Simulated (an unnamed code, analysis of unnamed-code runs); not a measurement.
# Charge state 0 of V_Cl in AlClO (Pmmn), part 2 of 2

How does the lattice of AlClO (Pmmn) respond to V_Cl at charge 0, and which states lie at the filling edge? The model is a cell of 48 host atoms with 1 Cl taken out.

unnamed code; plane-wave PAW DFT, PBEsol; relaxation and single points of a defect supercell.

So far: The structure; Geometry, PBEsol.

### 3. Single point

Level of this step: plane-wave PAW DFT, PBEsol; single point of a neutral defect supercell on the structure relaxed with PBEsol (unnamed code).

This run also reports how far each state near the gap is spread, and the spin density at the nuclei.

q0_M1.point/input.yaml

```yaml
crystal:
  checkpoint: "../q0_M1.relax_smeared.run"
  host: checkpoint
basis:
  ecutwfc: 420
  xc_grid: 2
hamiltonian:
  xc: pbesol
kpoints:
  mp_grid: { grid: [1, 1, 1] }
magnetization:
  spin_polarized: true
  initial_magnetization: 1
  spin_locking: { lock_magnetization: hard }
scf:
  occupations: { method: fermi_dirac, width: 0.01 }
  max_iter: 100
output:
  forces: true
  eigenvalues: true
  charged_corrections:
    epsilon: [3.43, 2.94, 3.12]
    static_epsilon: [9.45, 5.08, 4.65]
    defect_position: [0.5, 0.5, 0.698362]
  eigenstates: { localisation: true }
  populations: true
  efg: {}
  band_densities: [{ bands: [v1, v1] }, { bands: [c1, c1] }]
  write_density: true
  write_potential: true
  volumetric_format: npy
checkpoint:
  read: "../q0_M1.relax_smeared.run"
  write: "../q0_M1.point.run"
  compress: false
  write_wavefunctions: false
  write_every: 100000
```

Command:

```bash
> dft run input.yaml --threads 4 --pin off --max-ram 7536MiB --backend cpu --events-out ev --progress --plain --runs-dir out
```

Numbers of over 12 decimals in the logs are rounded to 6 here.

What it wrote:

```text
[...]
Warning: the atoms were moved onto the symmetric positions of the space group found under crystal.symmetry.tolerance 1.0e-5 (fractional; [...]
Warning: at least one further symmetry operation maps every atom of the structure, as the run holds it, onto an atom to within 2.82e-5 (fractional), and is not used: no operation is sought that the atoms, as the run holds them, miss by more than 2.00e-5, [...]
Warning: checkpoint.read: the run can stay near the saved state's solution: 23 site(s) moved relative to the saved geometry (max |Δs| = 4.619e-6 fractional); [...]
crystal.checkpoint: the structure is that of <dir>, a `relax` run, at its step 6: its result, under pbesol at a charge of 0 e; 47 atoms read, 0 with a starting moment; crystal.structure_sha256 for this input is
[...]
Crystal: 47 atoms, lattice volume = 757.059 Å³
Basis set: ecut = 420 eV, 14763 PW (Γ), exchange–correlation on 144×144×120 points (8 copies of the dense FFT grid, shifted against one another)
Bands: 172, of which v1, the nominal top of the filled ones, is band 125 counted from 1 (124 counted from 0)
Symmetry: 2 space group operations
[...]
k-points: 1
[...]
Starting moments: Σ|m| = 1 μB on 47 of 47 sites; this step starts from the density that it was given
[...]
iter 1 solved again at ethr=4.03e-7 eV; its pass at ethr=3.10e-3 eV (dr2=1.00e-3 eV) is discarded
SCF iter   1: F=—  HF=-33348.726373 eV  |F-HF|=—  |Δ(HF+E_count)|=         —  Δρ=2.31e-6 (↑2.31e-6 ↓2.29e-6)  dr2=1.50e-7  dr2_m=2.54e-10  M=1.000 μB ∫|m|=1.034 μB  β_m=0.30  ethr=4.03e-7  ⟨swp⟩=12.0  Hψ=3310  notcnv=0  defer=8
eigensolver tolerance schedule: the retry pair's looser diagonalisation over-reported the residual by 6681.14 of it (diagonalisation noise at 6.58 of the residual, at the tolerance the schedule requests for it); [...]
[...]
SCF iter   2: F=—  HF=-33348.727265 eV  |F-HF|=—  |Δ(HF+E_count)|=   8.92e-4  Δρ=1.09e-6 (↑1.06e-6 ↓1.09e-6)  dr2=4.84e-8  dr2_m=1.41e-10  M=1.000 μB ∫|m|=1.034 μB  β_m=0.31  ethr=4.02e-11  ⟨swp⟩=20.5  Hψ=3550  notcnv=0
SCF iter   3: F=-33348.727265 eV  HF=-33348.727265 eV  |F-HF|=5.76e-9  |Δ(HF+E_count)|=   3.65e-9  Δρ=7.10e-7 (↑6.86e-7 ↓7.10e-7)  dr2=2.58e-8  dr2_m=8.92e-11  M=1.000 μB ∫|m|=1.034 μB  ethr=1.94e-11  ⟨swp⟩=6.0  Hψ=1813  notcnv=0
SCF 1 converged in 3 iterations: F = -33348.727265 eV  dr2 = 2.58e-8
[...]
SCF converged after 3 iterations
Magnetization: 1.0000 μB (125.0000 up, 124.0000 down)
Absolute magnetization: 1.0377 μB (∫|ρ↑−ρ↓|, with the PAW one-centre terms)
[...]
Per-site moments (μB) at R_I (Å): [(0.000324659, 0.771444), (0.000324667, 0.771437), (9.577973255526949e-5, 0.765880), [... 44 left out ...]
Free energy (F): -33348.727265 eV
[...]
Internal energy: -33348.727265 eV  (E = F + TS)
E sigma→0 (E₀):  -33348.727265 eV
Fermi energy:    6.562732 (↑ 7.298332, ↓ 5.023822) eV
[...]
--- Forces (eV/Å), atoms counted from 1 ---
  atom   1  Al     0.00027018    -0.00007816     0.00007747
  atom   2  Al     0.00004485    -0.00015788     0.00002578
  [... 11 atoms left out ...]
  atom  14  Al    -0.00112801     0.00000000     0.00154225
  [... 3 atoms left out ...]
  atom  18  Cl     0.00102738    -0.00000000    -0.00014286
  [... 3 atoms left out ...]
  atom  22  O      0.00029049     0.00054009    -0.00008804
  [... 2 atoms left out ...]
  atom  25  Al     0.00137606    -0.00000000     0.00211884
  [... 4 atoms left out ...]
  atom  30  Cl    -0.00130326    -0.00000000     0.00014223
  [... 2 atoms left out ...]
  atom  33  O     -0.00003377     0.00077019    -0.00047599
  [... 7 atoms left out ...]
  atom  41  Cl     0.00022582    -0.00033741     0.00008660
  [... 2 atoms left out ...]
  atom  44  O      0.00029049    -0.00054009    -0.00008804
  atom  45  O     -0.00003377    -0.00077019    -0.00047599
  atom  46  O      0.00011979    -0.00000000    -0.00221959
  [... 1 atom left out ...]
  max |Σ_I F_I| component: 2.85e-5 eV/Å
--- PAW observables at the nuclei: V_zz in 10²¹ V/m², potentials from the cell's mean, atoms counted from 1 ---
  [... 26 lines on atoms farther from the defect left out ...]
  atom  14  Al V_zz =    -1.930380   η = 0.7017   by run symmetry: allowed
            electrostatic potential = -1225.215407 V   contact ρ = 10038.572196 e/Å³   contact ρ_s (e/Å³): all electrons +2.318555, valence +2.349801
  [... 6 lines on atoms farther from the defect left out ...]
  atom  18  Cl V_zz =   -11.276352   η = 0.5546   by run symmetry: allowed
[...]
atom  22  O  V_zz =    +1.720040   η = 0.8392   by run symmetry: allowed
[...]
atom  25  Al V_zz =    -1.929877   η = 0.7008   by run symmetry: allowed
[...]
atom  30  Cl V_zz =   -11.275937   η = 0.5547   by run symmetry: allowed
[...]
atom  33  O  V_zz =    +1.719862   η = 0.8387   by run symmetry: allowed
[...]
atom  41  Cl V_zz =    -9.375734   η = 0.1138   by run symmetry: allowed
[...]
atom  44  O  V_zz =    +1.720040   η = 0.8392   by run symmetry: allowed
[...]
atom  45  O  V_zz =    +1.719862   η = 0.8387   by run symmetry: allowed
[...]
atom  46  O  V_zz =    +1.650738   η = 0.0717   by run symmetry: allowed
[...]
--- Band table (eV) ---
[...]
--- Löwdin populations: 47 sites ---
  site symbol       q [e]    m [muB]
     0     Al      1.8814     0.0020
     1     Al      1.8814     0.0020
  [... 11 atoms left out ...]
    13     Al      1.9826     0.3496
  [... 3 atoms left out ...]
    17     Cl      7.1733     0.0204
  [... 3 atoms left out ...]
    21      O      6.8050     0.0120
  [... 2 atoms left out ...]
    24     Al      1.9827     0.3498
  [... 4 atoms left out ...]
    29     Cl      7.1733     0.0204
  [... 2 atoms left out ...]
    32      O      6.8050     0.0120
  [... 7 atoms left out ...]
    40     Cl      7.1805     0.0022
  [... 2 atoms left out ...]
    43      O      6.8050     0.0120
    44      O      6.8050     0.0120
    45      O      6.7987     0.0824
  [... 1 atom left out ...]
  spilling = 0.008420 (of n_electrons = 249.000000)
--- Band densities, each state counted as filled ---
  window                                       electrons  max residual (eV)  cut levels
  bands: [v1, v1]                    1.000000 + 1.000000             1.0e-4           0
  bands: [c1, c1]                    1.000000 + 1.000000             7.9e-5           0
```

It took 8.3 s on 4 threads of Intel Xeon Platinum 8488C (Sapphire Rapids), shared host; peak memory 1.2 GiB; 30 s of CPU time.

In the SCF lines HF is the Harris–Foulkes energy and dr2 the Hartree energy of the density residual, in eV; the loop may stop once dr2 is under the threshold and the program's other checks hold. Hψ counts applications of the Hamiltonian.

From eigenstates.tsv, first k-point; energies on the run's zero. The participation number counts the atoms that a state is spread over, of 47; bands count from 0.

| spin | band | energy (eV) | occupation | participation | largest share on | share |
| --- | --- | --- | --- | --- | --- | --- |
| down | 118 | 2.434 | 1.00 | 15.8 | Cl5 | 0.10 |
| down | 119 | 2.574 | 1.00 | 14.0 | Cl6 | 0.10 |
| down | 120 | 2.594 | 1.00 | 14.4 | Cl17 | 0.12 |
| down | 121 | 2.611 | 1.00 | 9.8 | Cl7 | 0.11 |
| down | 122 | 2.679 | 1.00 | 7.0 | Cl17 | 0.19 |
| down | 123 | 2.816 | 1.00 | 8.7 | Cl7 | 0.13 |
| down | 124 | 7.232 | 0.00 | 7.5 | Al14 | 0.24 |
| down | 125 | 8.863 | 0.00 | 40.5 | Al14 | 0.05 |
| down | 126 | 9.653 | 0.00 | 25.2 | Al4 | 0.05 |
| down | 127 | 9.733 | 0.00 | 22.0 | Cl17 | 0.07 |
| down | 128 | 9.769 | 0.00 | 40.2 | Al26 | 0.05 |
| up | 119 | 2.573 | 1.00 | 14.3 | Cl6 | 0.10 |
| up | 120 | 2.591 | 1.00 | 13.8 | Cl17 | 0.12 |
| up | 121 | 2.609 | 1.00 | 9.8 | Cl7 | 0.11 |
| up | 122 | 2.671 | 1.00 | 7.0 | Cl17 | 0.19 |
| up | 123 | 2.814 | 1.00 | 8.7 | Cl7 | 0.13 |
| up | 124 | 5.894 | 1.00 | 5.3 | Al14 | 0.29 |
| up | 125 | 8.703 | 0.00 | 44.2 | Cl7 | 0.03 |
| up | 126 | 9.266 | 0.00 | 6.0 | Al14 | 0.27 |
| up | 127 | 9.644 | 0.00 | 25.5 | Al4 | 0.06 |
| up | 128 | 9.748 | 0.00 | 39.9 | Al13 | 0.05 |
| up | 129 | 9.756 | 0.00 | 19.9 | Cl6 | 0.07 |

Under PBEsol at the zone centre alone, the highest filled state is spin up, spread over 5 of 47 atoms, and the lowest empty one, 1.34 eV above it, is spin down, spread over 7 of 47 atoms.

Valence electrons by atom (Löwdin), nearest atoms first, with the excess over far atoms of the same element, which can also hold differences between inequivalent host sites (the log counts sites from 0):

| atom | distance from the centre (Å) | electrons | excess |
| --- | --- | --- | --- |
| Al14 | 2.27 | 1.983 | 0.098 |
| Al25 | 2.28 | 1.983 | 0.098 |
| O46 | 2.97 | 6.799 | -0.007 |
| Cl18 | 3.01 | 7.173 | -0.006 |
| Cl30 | 3.02 | 7.173 | -0.006 |
| O44 | 3.19 | 6.805 | -0.001 |
| O45 | 3.20 | 6.805 | -0.001 |
| O22 | 3.21 | 6.805 | -0.001 |

The largest moments in the atoms' spheres: O46 0.07, Al25 0.04, Al14 0.04, Cl30 0.02, Cl18 0.02, O33 0.01 μB.

Isotropic hyperfine couplings from the contact spin densities (Fermi contact term with core polarisation, no dipolar part), the largest:

| atom | isotope | distance from the centre (Å) | contact spin density (e/Å³) | A (MHz) |
| --- | --- | --- | --- | --- |
| Al25 | 27Al | 2.28 | 2.32 | 400.9 |
| Al14 | 27Al | 2.27 | 2.32 | 400.5 |
| O46 | 17O | 2.97 | 0.814 | -73.1 |
| Cl30 | 35Cl | 3.02 | 0.682 | 44.3 |
| Cl18 | 35Cl | 3.01 | 0.682 | 44.3 |
| O33 | 17O | 3.21 | 0.316 | -28.4 |
| O45 | 17O | 3.20 | 0.316 | -28.4 |
| O22 | 17O | 3.21 | 0.316 | -28.4 |
| O44 | 17O | 3.19 | 0.316 | -28.4 |
| Cl5 | 35Cl | 6.27 | 0.281 | 18.2 |

Spin density in the ac plane at fractional y = 0.500, through the centre, with atoms of Cl and O within 0.45 Å of it.

Ten even steps from '0' (0.00 e/Å³) to '9' (0.19 e/Å³), each cell a mean:
```
000000010000000000010000000
000000010001111100011000000
000000000013344321000000000
000000000124555431000000000
000000000123455431000000000
000000000012333221000000000
000000000001111110000000000
000000000000000000000000000
000000000000000000000000000
000000000000000000000000000
000000000000000000000000000
000000000000000000000000000
000000000000000000000000000
000000000000000000000000000
000000000000000000000000000
000000000000000000000000000
000000000000000000000000000
000000000000000000000000000
000000000000000000000000000
000000000000011000000000000
000000000000032000000000000
000000000000164000000000000
000000000000296000000000000
```
Columns run along a (9.6 Å), rows up along c (8.3 Å). Atoms in or near the plane, at fractional coordinates: Cl at (0.00, 0.70), Cl at (0.25, 0.30), O at (0.25, 0.95), O at (0.00, 0.05), Cl at (0.75, 0.30), O at (0.75, 0.95), O at (0.50, 0.06).

Electrostatic potential energy in the ac plane at fractional y = 0.500, through the centre, with atoms of Cl and O within 0.45 Å of it. With pseudopotentials it is smooth inside the atoms' cores, unlike the true potential.

Ten even steps from '_' (-45 eV) to '@' (11 eV), each cell a mean:
```
**%%%%%%%%==____--%%%%%%%%##%%%%%%%%**..__..##%%%%%%##
%%%%%%%%%%++....==%%%%%%%%%%%%%%%%%%##::__::##%%%%%%%%
@@%%%%%%%%%%****%%%%%%%%%%@@%%%%%%%%%%##++##%%%%%%%%%%
%%%%%%%%@@@@@@@@@@@@%%%%@@@@@@@@%%@@@@@@@@@@@@@@%%%%%%
++##%%@@@@@@@@@@@@@@@@@@@@@@@@@@@@@@@@@@@@@@@@@@%%%%**
__::##@@@@@@@@@@@@@@@@@@@@@@@@@@@@@@@@@@@@@@@@@@%%++..
____++@@@@@@@@@@@@@@@@@@@@@@@@@@@@@@@@@@@@@@@@@@%%--__
__..**@@@@@@@@@@@@@@@@@@@@@@@@@@@@@@@@@@@@@@@@@@%%==__
--++%%@@@@@@@@@@@@@@@@@@@@@@@@@@@@@@@@@@@@@@@@@@@@##==
%%%%@@@@@@@@@@@@@@@@@@@@@@@@@@@@@@@@@@@@@@@@@@@@@@@@%%
@@@@@@@@@@@@@@@@@@@@@@@@@@@@@@@@@@@@@@@@@@@@@@@@@@@@@@
@@@@@@@@@@@@@@@@@@@@@@@@@@@@@@@@@@@@@@@@@@@@@@@@@@@@@@
@@@@@@@@@@@@@@@@@@@@@@@@@@@@@@@@@@@@@@@@@@@@@@@@@@@@@@
@@@@@@@@@@##****%%@@@@@@@@@@@@@@@@@@%%##****%%@@@@@@@@
@@@@@@@@%%--....==%%@@@@@@@@@@@@@@@@**::..::**@@@@@@@@
@@@@@@@@##..____::##@@@@@@@@@@@@@@%%++______==%%@@@@@@
@@@@@@@@##::____::##@@@@@@@@@@@@@@%%++..____==%%@@@@@@
@@@@@@@@%%**----**%%@@@@@@@@@@@@@@@@##==--==##@@@@@@@@
@@@@@@@@%%%%%%%%%%%%@@@@@@@@@@@@@@@@%%%%##%%%%@@@@@@@@
%%%%@@%%%%%%%%%%%%%%%%@@%%**##%%%%%%%%%%%%%%%%%%%%@@%%
::++%%%%%%%%%%@@%%%%%%%%==..::**%%%%%%%%@@%%%%%%%%##--
__::##%%%%%%%%%%%%%%%%##::____++%%%%%%%%%%%%%%%%%%++__
..--%%%%%%**----**%%%%%%==..::##%%%%%%==::==%%%%%%**..
```
Columns run along a (9.6 Å; values clipped at the 3rd and 97th percentile), rows up along c (8.3 Å). Atoms in or near the plane, at fractional coordinates: Cl at (0.00, 0.70), Cl at (0.25, 0.30), O at (0.25, 0.95), O at (0.00, 0.05), Cl at (0.75, 0.30), O at (0.75, 0.95), O at (0.50, 0.06).

Valence density in the ac plane at fractional y = 0.500, through the centre, with atoms of Cl and O within 0.45 Å of it. It is the smooth field of the valence electrons, not physical close to the nuclei.

Values in e/Å³, 12 rows by 16 columns, each cell a mean:
```
0.9 0.3 0.5 3.6 5.2 1.0 0.2 0.5 0.6 0.3 0.5 3.8 5.1 0.9 0.2 0.7
0.3 0.2 0.2 0.8 1.1 0.3 0.1 0.2 0.2 0.1 0.2 0.8 1.1 0.3 0.2 0.2
1.2 0.6 0.1 0.1 0.1 0.1 0.1 0.1 0.1 0.1 0.1 0.1 0.1 0.1 0.4 1.1
1.1 1.0 0.1 0.0 0.0 0.0 0.0 0.0 0.0 0.0 0.0 0.0 0.0 0.1 0.6 1.4
1.2 0.4 0.1 0.0 0.0 0.0 0.0 0.0 0.0 0.0 0.0 0.0 0.0 0.0 0.3 1.0
0.1 0.1 0.0 0.0 0.0 0.0 0.0 0.0 0.0 0.0 0.0 0.0 0.0 0.0 0.0 0.1
0.0 0.0 0.1 0.2 0.3 0.1 0.0 0.0 0.0 0.0 0.1 0.2 0.3 0.1 0.0 0.0
0.0 0.0 0.4 1.3 1.4 0.6 0.1 0.0 0.0 0.0 0.4 1.3 1.4 0.7 0.1 0.0
0.0 0.1 0.6 1.4 1.2 0.9 0.1 0.0 0.0 0.1 0.5 1.4 1.2 1.0 0.1 0.0
0.1 0.1 0.3 0.8 0.8 0.4 0.1 0.2 0.2 0.1 0.3 0.7 0.9 0.4 0.1 0.1
2.2 0.5 0.2 0.2 0.2 0.2 0.3 2.1 2.9 0.6 0.2 0.2 0.2 0.2 0.3 1.6
5.1 0.9 0.3 1.3 1.8 0.5 0.5 3.3 4.5 0.9 0.3 1.4 1.8 0.4 0.5 3.6
```
Columns run along a (9.6 Å), rows up along c (8.3 Å). Atoms in or near the plane, at fractional coordinates: Cl at (0.00, 0.70), Cl at (0.25, 0.30), O at (0.25, 0.95), O at (0.00, 0.05), Cl at (0.75, 0.30), O at (0.75, 0.95), O at (0.50, 0.06).

From the caveats of place-levels on the PBEsol run of this state at the zone centre alone, each cut to its opening words:

- charge 0 (1 μB): its only k-point is the zone centre, where a defect's energies can be off by tenths of an eV or more
- charge 0 (1 μB): its displacements don't fall off away from the defect: farther atoms stand 0.019 Å off the host's places
- charge 0 (1 μB): flagged: stability check not made

### 4. What came out

```yaml
charge: 0
total_moment: 1.00 μB, locked in the input
energy_gained_in_the_first_finished_relaxation_of_this_state_as_set_up: 1.95 eV, from the randomly displaced start
largest_displacement_from_the_ideal_sites: 0.12 Å
atoms_nearest_to_the_centre: Al 2.27, Al 2.28, O 2.97, Cl 3.01, Cl 3.02, O 3.19, O 3.20, O 3.21, O 3.21 Å
highest_filled_state_at_the_first_k_point: spin up, spread over 5 of 47 atoms
lowest_empty_state_at_the_first_k_point: 1.34 eV above it, spin down, spread over 7 of 47 atoms
largest_contact_hyperfine_coupling: 401 MHz (27Al, Al25)
```

**Reading.** At charge 0 the cell relaxes by 1.95 eV from its start (a figure that depends in part on that start) in its first finished relaxation; after the last one (PBEsol) atoms stand up to 0.12 Å from the ideal sites; at the first k-point the highest filled state is spread over 5 of 47 atoms and the lowest empty one lies 1.34 eV above it. place-levels (PBEsol) holds charge 0 at 1 μB. The energy fell by 1.954 eV from the randomly displaced start; against the sites as typed, Cl18 ends farthest off, by 0.12 Å, once the mean shift is taken out. Keep in mind: sampling at the zone centre alone can move energies of charged and open-shell states by tenths of an eV or more in cells of this size; the images are only 8.3 Å apart; PBEsol makes the gap too small and tends to spread out bound carriers.

[Logs are printed without paths, hosts, clocks, repeated set-up lines and the standing remarks that a program may print on its own settings, such as how far it seeks lower states.]

[Hosts, paths, dates, database ids (printed as entryN), source tags and the programs' standing remarks are cut or masked in the printed files.]

[A defect's name tells the site on which it was built; relaxed atoms can leave that site.]

[For some hosts the program warned that the k-mesh of the response run may be too coarse for force constants and the static dielectric constant; such warnings are not shown here.]
